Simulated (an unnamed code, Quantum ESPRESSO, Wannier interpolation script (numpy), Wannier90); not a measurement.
# Berry curvature and Hall response of Fe, part 4 of 4

Wanted: a Wannier model of Fe with spin–orbit coupling, checked against the run, and its Hall response.

Quantum ESPRESSO and Wannier90; PBEsol, plane waves, spinors with spin–orbit coupling; Wannier interpolation.

So far. Step 9 (Berry-phase sums): On the meshes from coarse to fine the spin Hall component z:xy at 300 K reads -234, -275 and -243 (hbar/e) S/cm. The last step changes it by about 13 %, so the sum is not converged.

## (10) Spin Hall conductivity by postw90

Level of this step: PBEsol plane-wave DFT on spinors with spin-orbit coupling, PseudoDojo norm-conserving fully relativistic potentials; Wannier interpolation, rigid bands, intrinsic parts; majority spin along the axis (Wannier90).

postw90 gives one component by its own formula, as a check of size and sign.

w.win reads:

```
(the same file with)
berry = true
berry_task = shc
shc_method = qiao
berry_kmesh = 18 18 12
shc_alpha = 1
shc_beta = 2
shc_gamma = 3
kubo_adpt_smr = false
kubo_smr_fixed_en_width = 0.1
fermi_energy_min = 18.4722
fermi_energy_max = 20.4722
fermi_energy_step = 0.1
```

The run is started by

```console
$ OMP_NUM_THREADS=1 mpirun -n 2 postw90.x w > shc.out
```

What it wrote:

```text
[excerpt: banners, tables of k-points and intermediate centres left out]
                                    SYSTEM
                                    ------
                              Lattice Vectors (Ang)
                    a_1     1.700075  -1.726236   0.000000
                    a_2     1.700075   1.726236   0.000000
                    a_3     0.000000   0.000000   3.709703
                   Unit Cell Volume:      21.77396  (Ang^3)
                        Reciprocal-Space Vectors (Ang^-1)
                    b_1     1.847914  -1.819909   0.000000
                    b_2     1.847914   1.819909  -0.000000
                    b_3    -0.000000   0.000000   1.693716
 *----------------------------------------------------------------------------*
 |   Site       Fractional Coordinate          Cartesian Coordinate (Ang)     |
 +----------------------------------------------------------------------------+
 | fe   1   0.50000   0.50000   0.50000   |    1.70008   0.00000   1.85485    |
 | fe   2   0.00000   0.00000   0.00000   |    0.00000   0.00000   0.00000    |
 *----------------------------------------------------------------------------*
 *-------------------------------- POSTW90 -----------------------------------*
 |  Number of Wannier Functions               :                36             |
 |  Number of electrons per state             :                 1             |
 |  Scissor shift applied to conduction bands :             0.000             |
 |  Number of valence bands                   :       not defined             |
 |  Fermi energy     :      21 steps from   18.472 to   20.472 eV             |
 |  Output verbosity (1=low, 5=high)          :                 1             |
 |  Timing Level (1=low, 5=high)              :                 1             |
[... cut ...]
 +----------------------------------------------------------------------------+
 | Completeness relation is fully satisfied [Eq. (B1), PRB 56, 12847 (1997)]  |
 +----------------------------------------------------------------------------+
 |                  b_k Vectors (Ang^-1) and Weights (Ang^2)                  |
 |                  ----------------------------------------                  |
 |            No.         b_k(x)      b_k(y)      b_k(z)        w_b           |
 |            ---        --------------------------------     --------        |
 +----------------------------------------------------------------------------+
 |                           b_k Directions (Ang^-1)                          |
 |                           -----------------------                          |
 |            No.           x           y           z                         |
 |            ---        --------------------------------                     |
 +----------------------------------------------------------------------------+
 Reading restart information from file w.chk :
 written on   at 20:55:33 ... done
 Reading overlaps from w.mmn in get_AA_R
 Reading spin matrices from w.spn in get_SS_R : Created
 Reading spin matrices from w.spn in get_SHC_R : Created
 Reading overlaps from w.mmn in get_SHC_R
 Properties calculated in module  b e r r y
   * Spin Hall Conductivity
     Qiao's SHC (Phys.Rev.B 98.214402)
     Fermi energy scan
 Calculation started
   k-points       wall      diff
 Interpolation grid: 18 18 12
 Using fixed smearing
       fixed smearing width    0.100 eV
 Output data files related to Spin Hall conductivity:
   * w-shc-fermiscan.dat
 All done: postw90 exiting
```

T = 0 K, mesh [18, 18, 12]. The spin Hall conductivity, z:xy by shift of the Fermi energy, zero at the Fermi energy typed for the model:

```tsv
shift of the Fermi energy (eV)	spin Hall conductivity, z:xy ((hbar/e) S/cm)
-1.000	29.3
-0.900	27.4
-0.800	29.9
-0.700	-27.5
-0.600	620
-0.500	366
-0.400	165
-0.300	139
-0.200	-9
-0.100	-395
0.000	-201
0.100	-477
0.200	-325
0.300	-121
0.400	-292
0.500	-173
0.600	-82.8
0.700	-90.5
0.800	-204
0.900	-33.1
1.000	-91.6
```

The scan is centred on the Fermi energy typed for the model. At zero temperature and on this coarse mesh it is a rough check: at zero shift it gives -201, and the dense sum at 300 K gave -243 for this component. The two also damp close pairs of states differently (0.1 and 0.02 eV), which matters where spin–orbit splittings are that small.

## (11) Size in conductance quanta

The volume an atom is 10.89 Å³, and its cube root, d = 2.22 Å, serves as a length scale. One conductance quantum over that length gives (e²/h)/d = 3.874×10⁻⁵ S / 2.22×10⁻⁸ cm = 1745 S/cm. The computed -1476 S/cm is -0.85 of that. For a sample with a resistivity of 50 μΩ cm (σ = 2×10⁴ S/cm, a value assumed for the example) the Hall angle would be -1476/20000 = -7.4 %.

## (12) Summary of results

```
state                                                     : ferromagnetic
anomalous Hall conductivity at 300 K (yz, zx, xy)         : 0, 0, -1476 S/cm
anomalous Nernst conductivity at 300 K                    : 0, 0, -3.3 A/(m K), in doubt
spin Hall conductivity z:xy (spin:current,field) at 300 K : -243 (hbar/e) S/cm
Wannier functions                                         : 36, miss along the path 12 meV r.m.s. near the Fermi energy
```

In words: At 300 K the intrinsic Hall conductivity along the spin axis is -1476 S/cm. The spin Hall conductivity z:xy is -243 (hbar/e) S/cm (in doubt, see below). Within ±1.0 eV this spin Hall component is largest in size, about 508, with the Fermi energy shifted by -0.35 eV, and it changes sign in that range; away from zero shift the mesh wasn't checked. In doubt: the Nernst value (not converged in the mesh) and the spin Hall value (not converged in the mesh; on the coarsest mesh the averaging over the point group removed a part that isn't small against it). A shift of the Fermi energy by ±0.1 eV moves the largest component between -1704 and -1158 S/cm. The curvature is concentrated in small spots (up to 776 Å² on the map), which is why the sums need dense meshes. In the results only the spin Hall component with the spin along the moments is given; where spin–orbit splittings are small, it also hangs on the damping of close pairs (0.02 eV here). Only the intrinsic part is computed; wherever there are carriers, scattering adds side-jump and skew parts of either sign. The typed magnetic state was kept; it was not shown to be the lowest, and a real sample may order otherwise. This is not the structure that the element takes at ambient conditions.

[Logs and program files are shortened in this print: banners, set-up blocks, solver, clock and traceback lines can be left out without a mark of their own.]

[Logs are printed without paths, hosts, clocks, repeated set-up lines and the standing remarks that a program may print on its own settings, such as how far it seeks lower states.]

[Hosts, paths, dates, database ids (printed as entryN), source tags and the programs' standing remarks are cut or masked in the printed files.]

[Where a cell is said to come from a database of computed structures, the database is the Materials Project.]

[Lattice constants of own cells that a recipe calls measured were typed without a cited source.]

[This study's Quantum ESPRESSO runs used version 7.5.]
